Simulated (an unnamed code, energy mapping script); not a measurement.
# MnS2 monolayer: energy mapping under PBE+U (3.4 eV), part 3 of 3

How strongly do the moments of MnS2 monolayer couple under PBE+U (3.4 eV)? The plan is to run several orders and fit a Heisenberg model.

PBE with U = 3.4 eV on Mn d, ortho-atomic projectors; plane waves, U on orthogonalised atomic orbitals unless named otherwise, collinear spin, no spin–orbit coupling.

So far. Step 8 (Parallel start in cell C (9 atoms)): The run ends ferromagnetic. For each magnetic atom its energy differs from the parallel run of the first cell by 0.00 meV, an error that one common reference would have brought in. Step 9 (Run 6 (uncompensated ++−; cell C, 9 atoms)): The run ends ferrimagnetic, 40.16 meV a magnetic atom above the parallel order of its cell (energies taken at zero occupation width, not the printed F).

### 10. Run 7 (parallel; cell D, 12 atoms)

A new cell needs its own zero of energy.

Input file input.yaml:

```yaml
crystal:
  lattice:
    - [3.362157862, 0.0, 0.0]
    - [-6.724315724, 11.64685648, 0.0]
    - [0.0, 0.0, 17.614128]
  atoms:
    - { symbol: Mn, position: [0.0, 0.0, 0.5], spin: 4.5 }
    - { symbol: Mn, position: [0.0, 0.25, 0.5], spin: 4.5 }
    - { symbol: Mn, position: [0.0, 0.5, 0.5], spin: 4.5 }
    - { symbol: Mn, position: [0.0, 0.75, 0.5], spin: 4.5 }
    - { symbol: S, position: [0.333333333, 0.166666667, 0.574205] }
    - { symbol: S, position: [0.333333333, 0.416666667, 0.574205] }
    - { symbol: S, position: [0.333333333, 0.666666667, 0.574205] }
    - { symbol: S, position: [0.333333333, 0.916666667, 0.574205] }
    - { symbol: S, position: [0.666666667, 0.083333333, 0.425795] }
    - { symbol: S, position: [0.666666667, 0.333333333, 0.425795] }
    - { symbol: S, position: [0.666666667, 0.583333333, 0.425795] }
    - { symbol: S, position: [0.666666667, 0.833333333, 0.425795] }
magnetization:
  spin_polarized: true
kpoints:
  mp_grid: { grid: [12, 3, 1] }
hamiltonian:
  xc: pbe
  hubbard:
    sites:
      - { species: Mn, l: d, u_eff: 3.4 }
      - { site: 0, l: d, u_eff: 3.4, starting_ns: [{ spin: up, occupation_matrix: mn1_major }, { spin: down, occupation_matrix: mn1_minor }] }
      - { site: 1, l: d, u_eff: 3.4, starting_ns: [{ spin: up, occupation_matrix: mn1_major }, { spin: down, occupation_matrix: mn1_minor }] }
      - { site: 2, l: d, u_eff: 3.4, starting_ns: [{ spin: up, occupation_matrix: mn1_major }, { spin: down, occupation_matrix: mn1_minor }] }
      - { site: 3, l: d, u_eff: 3.4, starting_ns: [{ spin: up, occupation_matrix: mn1_major }, { spin: down, occupation_matrix: mn1_minor }] }
    projectors: ortho-atomic
    occupation_matrices:
      mn1_major:
        matrix:
          - [0.991, 0.0, 0.0, 0.0, 0.0]
          - [0.0, 0.835, 0.0, 0.0, -0.107]
          - [0.0, 0.0, 0.835, -0.107, 0.0]
          - [0.0, 0.0, -0.107, 0.919, 0.0]
          - [0.0, -0.107, 0.0, 0.0, 0.919]
      mn1_minor:
        matrix:
          - [0.07, 0.0, 0.0, 0.0, 0.0]
          - [0.0, 0.277, 0.0, 0.0, 0.139]
          - [0.0, 0.0, 0.277, 0.139, 0.0]
          - [0.0, 0.0, 0.139, 0.178, 0.0]
          - [0.0, 0.139, 0.0, 0.0, 0.178]
scf:
  occupations: { method: fermi_dirac, width: 0.07 }
output:
  eigenvalues: true
```

Started as:

```console
> dft run input.yaml --threads 4 --pin off --max-ram 8192MiB --backend cpu --events-out ev --progress --plain --runs-dir out
```

Numbers of over 12 decimals in the logs are rounded to 6 here.

Log:

```text
[...]
Crystal: 12 atoms, lattice volume = 689.744 Å³
Basis set: ecut = 420 eV, 13507 PW (Γ)
Bands: 76, of which v1, the nominal top of the filled ones, is band 54 counted from 1 (53 counted from 0)
Symmetry: 16 space group operations
[...]
k-points: 14 of 36
[...]
Starting moments: Σ|m| = 18 μB on 4 of 12 sites
[...]
k-point 1 ↑: bands = [... 50 lower, -3.2232, -3.0734, -2.8618, -2.6397, -2.4619, -2.3789, -2.1012, -1.6849, ... 18 higher]
  k-point 2 ↑: bands = [... 50 lower, -3.4061, -3.2256, -2.8717, -2.8501, -2.3789, -2.3199, -2.2993, -2.0370, ... 18 higher]
  k-point 13 ↓: bands = [... 50 lower, 0.4914, 0.4914, 0.6723, 0.6723, 0.8038, 0.8038, 1.1819, 1.1819, ... 18 higher]
Occupation matrices written to <dir>
[key lines of the parts left out:]
SCF converged after 15 iterations
Magnetization: 12.0015 μB (60.0008 up, 47.9992 down)
Free energy (F): -22810.435265 eV
Fermi energy:    -1.252944 eV
```

Elapsed: 28 s, on 4 threads of Arm Neoverse V2, shared host; peak memory 2.3 GiB.

The run ends ferromagnetic. For each magnetic atom its energy differs from the parallel run of the first cell by 0.00 meV, an error that one common reference would have brought in.

### 11. Compensated ++−− start in cell D (12 atoms)

This order reverses 2 of the 6 neighbours at 3.36 Å, 4 of the 6 neighbours at 5.82 Å and 4 of the 6 neighbours at 6.72 Å, counted for an average magnetic atom.

Edit input.yaml of step 10 so:

```diff
@@ -8,4 +8,4 @@
     - { symbol: Mn, position: [0.0, 0.25, 0.5], spin: 4.5 }
-    - { symbol: Mn, position: [0.0, 0.5, 0.5], spin: 4.5 }
-    - { symbol: Mn, position: [0.0, 0.75, 0.5], spin: 4.5 }
+    - { symbol: Mn, position: [0.0, 0.5, 0.5], spin: -4.5 }
+    - { symbol: Mn, position: [0.0, 0.75, 0.5], spin: -4.5 }
     - { symbol: S, position: [0.333333333, 0.166666667, 0.574205] }
@@ -29,4 +29,4 @@
       - { site: 1, l: d, u_eff: 3.4, starting_ns: [{ spin: up, occupation_matrix: mn1_major }, { spin: down, occupation_matrix: mn1_minor }] }
-      - { site: 2, l: d, u_eff: 3.4, starting_ns: [{ spin: up, occupation_matrix: mn1_major }, { spin: down, occupation_matrix: mn1_minor }] }
-      - { site: 3, l: d, u_eff: 3.4, starting_ns: [{ spin: up, occupation_matrix: mn1_major }, { spin: down, occupation_matrix: mn1_minor }] }
+      - { site: 2, l: d, u_eff: 3.4, starting_ns: [{ spin: up, occupation_matrix: mn1_minor }, { spin: down, occupation_matrix: mn1_major }] }
+      - { site: 3, l: d, u_eff: 3.4, starting_ns: [{ spin: up, occupation_matrix: mn1_minor }, { spin: down, occupation_matrix: mn1_major }] }
     projectors: ortho-atomic
```

Log:

```text
[...]
Crystal: 12 atoms, lattice volume = 689.744 Å³
Basis set: ecut = 420 eV, 13507 PW (Γ)
Bands: 76, of which v1, the nominal top of the filled ones, is band 54 counted from 1 (53 counted from 0)
Symmetry: 4 space group operations
[...]
k-points: 14 of 36
[...]
Starting moments: Σ|m| = 18 μB on 4 of 12 sites
[...]
k-point 1 ↑: bands = [... 50 lower, -2.1955, -1.9925, -1.8845, -1.6014, -0.5802, -0.4297, -0.1029, -0.0193, ... 18 higher]
  k-point 2 ↑: bands = [... 50 lower, -2.4323, -2.1833, -1.8835, -1.5950, -0.5837, -0.4146, -0.3156, -0.2322, ... 18 higher]
  k-point 13 ↓: bands = [... 50 lower, -3.3511, -3.3511, -3.1165, -3.1165, -0.6405, -0.6405, -0.4134, -0.4134, ... 18 higher]
Occupation matrices written to <dir>
[key lines of the parts left out:]
SCF converged after 16 iterations
Magnetization: 0.0000 μB (54.0000 up, 54.0000 down)
Free energy (F): -22810.331430 eV
Fermi energy:    -1.236806 eV
```

Wall time 17 s (4 threads); peak memory 2.3 GiB.

The run ends antiferromagnetic, 24.53 meV a magnetic atom above the parallel order of its cell (energies taken at zero occupation width, not the printed F).

### 12. The fit

Each energy difference is a sum of couplings weighted by the pairs that the order reverses. A few near shells are fitted to the differences by least squares. Energies are those extrapolated to zero occupation width, not the free energies F.

The orders side by side; each is measured from the parallel order in the same cell and on the same mesh:

```tsv
order	atoms	energy (meV a magnetic atom)	moments (μB)	moments kept as typed	opposed neighbours at 3.36, 5.82, 6.72 Å
parallel in cell A	6	0.00	3.28	yes	0, 0, 0
compensated +− in cell A	6	72.22	3.18	yes	4, 4, 0
parallel in cell B	9	0.00	3.28	yes	0, 0, 0
uncompensated ++− in cell B	9	52.16	3.14 to 3.21	yes	4, 0, 4
parallel in cell C	9	0.00	3.28	yes	0, 0, 0
uncompensated ++− in cell C	9	40.16	3.18 to 3.23	yes	2.67, 4, 2.67
parallel in cell D	12	0.00	3.28	yes	0, 0, 0
compensated ++−− in cell D	12	24.53	3.22	yes	2, 4, 4
```

The Heisenberg fit (each pair counts twice, positive J is ferromagnetic):

```tsv
pair	distance (Å)	neighbours	J (meV)
Mn–Mn	3.36	6	8.33
Mn–Mn	5.82	6	0.695
Mn–Mn	6.72	6	-1.81
```

Adding the shell at 8.90 Å gives 8.3, 0.67, -1.8 and 0.050 meV and a mean-field temperature of 334 K, an exact solve that tests nothing.

Limits of this fit: couplings between layers, chains or clusters are absent from the fit or under 2 % of the largest, so temperatures below mark short-range order.

In mean field these couplings order at 335 K.

### 13. Ordering temperature by Monte Carlo

Mean field ignores fluctuations and overstates the ordering temperature, so the model is also sampled. The heat capacity peaks where order sets in.

Classical unit spins with these couplings on 30×30×1 copies of a cell that holds the lowest order (900 spins), heat-bath sweeps, cooled from random directions, 1004 sweeps to settle and 3014 measured at each temperature, averaged over 4 runs.

```tsv
T (K)	heat capacity (k_B a spin)
40.2	1.02
68.7	1.12
112	1.25
140	1.48
154	1.39
169	1.48
211	1.20
240	0.97
269	0.78
297	0.65
340	0.48
368	0.41
```

The smoothed heat capacity has a broad peak at 155 K. An isotropic layer has no long-range order above 0 K, so no order parameter is shown.

### 14. What came out

* lowest order tried: parallel
* largest fitted value, Mn–Mn at 3.36 Å: 8.33 meV
* ordering temperature, mean field: 335 K
* heat-capacity peak, Monte Carlo: 155 K

**Reading.** Of the orders tried, MnS2 monolayer prefers parallel moments under PBE+U (3.4 eV). The largest fitted coupling is the Mn–Mn pair at 3.36 Å, ferromagnetic at 8.3 meV, across a ligand at about 92°. A ferromagnetic sign on a path near 90° is what the Goodenough–Kanamori rules expect, though these runs do not test the mechanism. With 4 differences for 3 couplings the fit misses by 0.17 meV at most, a small part of the spread. In the fitted orders moments change by up to 4.4 % against the parallel run of the same cell, so their size stays put. The fitted couplings above 2 % of the largest link the moments within layers only, where isotropic couplings give no order above 0 K. The peak at 155 K marks where short-range order sets in on this finite lattice; real ordering needs anisotropy.

[Logs and program files are shortened in this print: banners, set-up blocks, solver, clock and traceback lines can be left out without a mark of their own.]

[Logs are printed without paths, hosts, clocks, repeated set-up lines and the standing remarks that a program may print on its own settings, such as how far it seeks lower states.]

[Hosts, paths, dates, database ids (printed as entryN), source tags and the programs' standing remarks are cut or masked in the printed files.]

[Where a cell is said to come from a database of computed structures, the database is the Materials Project.]
